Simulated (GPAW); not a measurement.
# Core-hole calculation of the O K edge in KBiO3 (Pm-3m), part 3 of 3

Aim: the near-edge shape at the O K edge of KBiO3 (Pm-3m), and what the core hole does to it.

GPAW 26.7.0; X-ray absorption from dipole matrix elements to empty bands, plane-wave PAW LDA.

So far. Step 5 (Spectrum with XCH, O atom 3): Main maxima below 24 eV (height): 1.0 eV (1.27), 6.5 eV (2.69), 8.3 eV (2.53) and 18.9 eV (1.06).  Step 5 (Spectrum with XCH, O atom 3): The total-energy difference is 531.43 eV. One term is added: -8.83 eV, since the hole is spin-paired here and a spin-polarised one costs that much less in the free atom (computed apart). The photon energy is then 522.60 eV.

## (7) Spectrum with XCH, O atom 3

A smaller cell brings the holes closer; here they are 4.3 Å apart.

Changed against the first core-hole run: supercell atoms from 20 to 5; the field's mesh follows (4×4×4 to 6×6×6).

xas.py reads:

```python
import numpy as np
from ase import Atoms
from ase.parallel import parprint, paropen
from gpaw import GPAW, PW, FermiDirac, Mixer, MixerDif, setup_paths
from gpaw.test import gen
setup_paths.insert(0, '.')
gen('O', name='fch1s', xcname='LDA', corehole=(1, 0, 1), write_xml=True)
from gpaw.mpi import world
world.barrier()

atoms = Atoms('BiKO3',
    cell=[[4.284204, 0, 0],
     [0, 4.284204, 0],
     [0, 0, 4.284204]],
    scaled_positions=[[0.5, 0.5, 0.5],
     [0, 0, 0],
     [0, 0.5, 0.5],
     [0.5, 0, 0.5],
     [0.5, 0.5, 0]],
    pbc=True)
atoms.calc = calc = GPAW(legacy_gpaw=True, mode=PW(500), xc='LDA', setups={2: 'fch1s'},
    kpts={'size': (6, 6, 6), 'gamma': True}, occupations=FermiDirac(0.1),
    charge=-1, mixer=Mixer(0.1, 5, 50), maxiter=150,
    convergence={'density': 0.0001}, txt='scf.txt')
energy = atoms.get_potential_energy() + calc.get_reference_energy()
ef = calc.get_fermi_level()
out = dict(energy=energy, fermi=ef, forces=atoms.get_forces().tolist())
parprint(f'all-electron energy {energy:.4f} eV, Fermi level {ef:.4f} eV')
ev = np.array([[calc.get_eigenvalues(k, s) for k in range(len(calc.get_ibz_k_points()))] for s in range(calc.get_number_of_spins())])
out['homo'], out['lumo'], out['counts'] = ev[ev < ef].max(), ev[ev > ef].min(), sorted(set((ev < ef).sum((0, 2)).tolist()))
out['filled'] = (ev[:, 0] < ef).sum(1).tolist()

from ase.units import Ha
from gpaw.xas import dipole_matrix_elements
nb = int(calc.get_number_of_electrons() / 2) + 50
top, nb = nb, nb + 8 + nb // 12
nscf = calc.fixed_density(kpts={'size': (7, 7, 7), 'gamma': True}, nbands=nb,
    convergence={'bands': top, 'eigenstates': 1e-5}, maxiter=60, txt='nscf.txt')
cell = atoms.cell.array
ops = [cell.T @ U.T @ np.linalg.inv(cell.T) for U in nscf.wfs.kd.symmetry.op_scc]
E = np.arange(-6, 34, 0.1)
fwhm = np.interp(E, [4, 25], [0.9, 3.5])
Y, X, zero, highest = 0, 0, 1e9, 1e9
for spin in range(nscf.get_number_of_spins()):
    wfs = nscf.wfs
    A = dipole_matrix_elements(wfs.setups[2])
    eps = np.zeros((wfs.kd.nibzkpts, nb))
    d = np.zeros((3, A.shape[1], wfs.kd.nibzkpts, nb), complex)
    for kpt in wfs.kpt_u:
        if kpt.s == spin and 2 in kpt.P_ani:
            eps[kpt.k] = kpt.eps_n * Ha
            d[:, :, kpt.k] = (kpt.weight * wfs.nspins / 2) ** 0.5 * np.inner(A, kpt.P_ani[2])
    world.sum(eps)
    world.sum(d)
    T = np.einsum('amkn,bmkn->abkn', d, d.conj()).real
    T = sum(np.einsum('ai,ijkn,bj->abkn', R, T, R) for R in ops) / len(ops)
    empty = eps > ef
    zero, highest = min(zero, eps[empty].min()), min(highest, eps[:, top - 1].min())
    lines = [(eps, T, empty)] if spin == 0 else lines + [(eps, T, empty)]
for eps, T, empty in lines:
    f = np.einsum('aakn->akn', T).reshape(3, -1)
    x = eps.ravel() - zero
    w = np.interp(x, E, fwhm) / 2.35482
    g = np.exp(-0.5 * ((E[:, None] - x) / w) ** 2) / (w * (2 * np.pi) ** 0.5)
    Y = Y + (f * empty.ravel()) @ g.T
    X = X + (f * ~empty.ravel()) @ g.T
out.update(E=E.round(2).tolist(), xas=Y.tolist(), xes=X.tolist(), zero=zero, valid=highest - zero, nk=len(eps), nb=nb)
for i in range(0, len(E), 10):
    parprint(f'{E[i]:7.2f}', *(f'{v:10.3e}' for v in Y[:, i]))
import json
with paropen('out.json', 'w') as f:
    json.dump(out, f)
```

The run is started by

```sh
> OMP_NUM_THREADS=1 mpirun -n 4 gpaw python xas.py
```

Numbers of over 12 decimals in the logs are rounded to 6 here.

Output:

```text
Input parameters:
  charge: -1
  convergence: {density: 0.0001}
  kpts: {gamma: True,
         size: (6, 6, 6)}
  maxiter: 150
  mixer: {backend: pulay,
          beta: 0.1,
          method: separate,
          nmaxold: 5,
          weight: 50}
  mode: {ecut: 500.0,
         name: pw}
  occupations: {fixmagmom: False,
                name: fermi-dirac,
                width: 0.1}
  setups: {2: fch1s}

Initialize ...

[...]
*p    :    -0.067100
*d    :     0.000000
--------------------------------

Diagonalizing with gridspacing h=0.050

state   all-electron     PAW
-------------------------------
2s:      -1.594915    -1.596334
2p:      -1.067100    -1.073375
*d:                   -0.060686
*f:                   -0.013559
-------------------------------
all-electron energy -606460.1600 eV, Fermi level 4.7952 eV
[...]
32.00  7.272e-05  4.643e-05  4.643e-05
  33.00  5.624e-05  4.700e-05  4.700e-05
[key lines of the parts left out:]
Converged after 16 iterations.
Dipole moment: (0.000000, 0.000000, 0.000000) |e|*Ang
Free energy:    -48.095651
Fermi level: 4.79520
```

Wall time 30 s (4 MPI ranks of Arm Neoverse V2, shared host); peak memory 0.27 GiB; 2 min of CPU time.

These settings depart from the first run's and aren't meant as converged.

Against the first run the r.m.s. difference is 53 %. A shift of -1.2 eV leaves 21 %. The highest intensity below 16 eV goes from 6.5 eV (2.69) to 5.8 eV (2.74).

| E (eV) | first run | this run |
| --- | --- | --- |
| -2.0 | 0.00 | 0.00 |
| -0.5 | 0.07 | 0.06 |
| 1.0 | 1.27 | 0.48 |
| 2.5 | 0.31 | 0.05 |
| 4.0 | 0.04 | 0.82 |
| 5.5 | 1.13 | 2.71 |
| 7.0 | 2.45 | 2.47 |
| 8.5 | 2.48 | 1.41 |
| 10.0 | 1.22 | 1.00 |
| 11.5 | 0.89 | 0.66 |
| 13.0 | 0.61 | 0.24 |
| 14.5 | 0.27 | 0.51 |
| 16.0 | 0.54 | 0.92 |
| 17.5 | 0.92 | 1.10 |
| 19.0 | 1.06 | 0.75 |
| 20.5 | 0.82 | 0.56 |
| 22.0 | 0.63 | 0.70 |
| 23.5 | 0.72 | 0.92 |
| 25.0 | 0.94 | 1.24 |
| 26.5 | 1.28 | 1.43 |
| 28.0 | 1.50 | 1.43 |
| 29.5 | 1.51 | 1.31 |
| 31.0 | 1.32 | 1.11 |

## (8) With and without the hole

Both curves are counted from their own zero, so only the shift of weight within the empty states shows.

| E (eV) | no hole | XCH |
| --- | --- | --- |
| -2.0 | 0.00 | 0.00 |
| -1.0 | 0.01 | 0.00 |
| 0.0 | 0.58 | 0.32 |
| 1.0 | 0.85 | 1.27 |
| 2.0 | 1.39 | 0.59 |
| 3.0 | 0.83 | 0.20 |
| 4.0 | 0.11 | 0.04 |
| 5.0 | 0.07 | 0.39 |
| 6.0 | 0.66 | 2.17 |
| 7.0 | 1.61 | 2.45 |
| 8.0 | 1.92 | 2.48 |
| 9.0 | 2.67 | 2.04 |
| 10.0 | 2.16 | 1.22 |
| 11.0 | 1.61 | 1.01 |
| 12.0 | 1.13 | 0.81 |
| 13.0 | 0.91 | 0.61 |
| 14.0 | 0.56 | 0.32 |
| 15.0 | 0.29 | 0.31 |
| 16.0 | 0.34 | 0.54 |
| 17.0 | 0.52 | 0.81 |
| 18.0 | 0.71 | 1.00 |
| 19.0 | 0.89 | 1.06 |
| 20.0 | 0.92 | 0.94 |
| 21.0 | 0.75 | 0.72 |
| 22.0 | 0.57 | 0.63 |
| 23.0 | 0.51 | 0.68 |
| 24.0 | 0.53 | 0.78 |
| 25.0 | 0.59 | 0.94 |
| 26.0 | 0.70 | 1.17 |
| 27.0 | 0.86 | 1.37 |
| 28.0 | 1.01 | 1.50 |
| 29.0 | 1.11 | 1.53 |
| 30.0 | 1.16 | 1.47 |
| 31.0 | 1.18 | 1.32 |
| 32.0 | 1.14 | 1.15 |

With each curve scaled to its own mean, the area from −2 to 6 eV with the hole is 3.7 against 4.0, and the centre of weight from −1 to 20 eV moves by +0.2 eV (first and strongest maxima below 20 eV: 1.9 eV (1.41), 9.2 eV (2.70) and 19.6 eV (0.93) without the hole, 1.0 eV (1.27), 6.5 eV (2.69) and 8.3 eV (2.53) with it); the shape changes all the same, by 46 % r.m.s.

## (9) Results

| Item | Value |
| --- | --- |
| absorber and edge | O K, atom 3 of the ground-state input (counted from 1) |
| surroundings | 2 Bi at 2.14 Å (linear, site symmetry 4/mmm) |
| highest intensity below 16 eV | 6.5 eV above the zero, height 2.69 |
| photon energy of the zero, with the added terms | 522.6 eV (raw 531.4 eV; LDA puts this hole about 4 eV below PBE, itself good to a few eV) |

**Reading.** The O K edge of atom 3, with 2 Bi at 2.14 Å (linear, site symmetry 4/mmm), has its highest intensity of the first 16 eV at 6.5 eV above the zero, near 529 eV in photon energy (LDA puts this hole about 4 eV below PBE, itself good to a few eV), 2.7 times the mean level of the first 20 eV (Gaussian full width 0.9 eV up to 4 eV, rising linearly to 3.5 eV at 25 eV). With each curve scaled to its own mean, the area from −2 to 6 eV with the hole is 3.7 against 4.0, and the centre of weight from −1 to 20 eV moves by +0.2 eV (first and strongest maxima below 20 eV: 1.9 eV (1.41), 9.2 eV (2.70) and 19.6 eV (0.93) without the hole, 1.0 eV (1.27), 6.5 eV (2.69) and 8.3 eV (2.53) with it); the shape changes all the same, by 46 % r.m.s. A cell with holes 4.3 Å apart changes the curve by 53 % r.m.s. (21 % after the best shift). 1 further run of this session is left out of this account as redundant. The unit cell's mesh shows no gap over 0.35 eV. That is right for a metallic compound; for a small-gap or correlated insulator it would be the fault of the functional or of the assumed magnetic order, and the hole would be screened too well. The structure is a computed Materials Project entry and may be a hypothetical form.

[Banner, clock and machine lines of the logs are left out without a mark of their own.]

[Logs are printed without paths, hosts, clocks, repeated set-up lines and the standing remarks that a program may print on its own settings, such as how far it seeks lower states.]

[Hosts, paths, dates, database ids (printed as entryN), source tags and the programs' standing remarks are cut or masked in the printed files.]

[Lists of maxima count a maximum above −3 eV only where it reaches 4 % of the highest in the window and stands out from its surroundings by 2 % of it (1.5 % where it reaches 55 %); shoulders and weaker maxima are passed over, and of the rest the first, up to two pre-edge ones and the few strongest are named.]
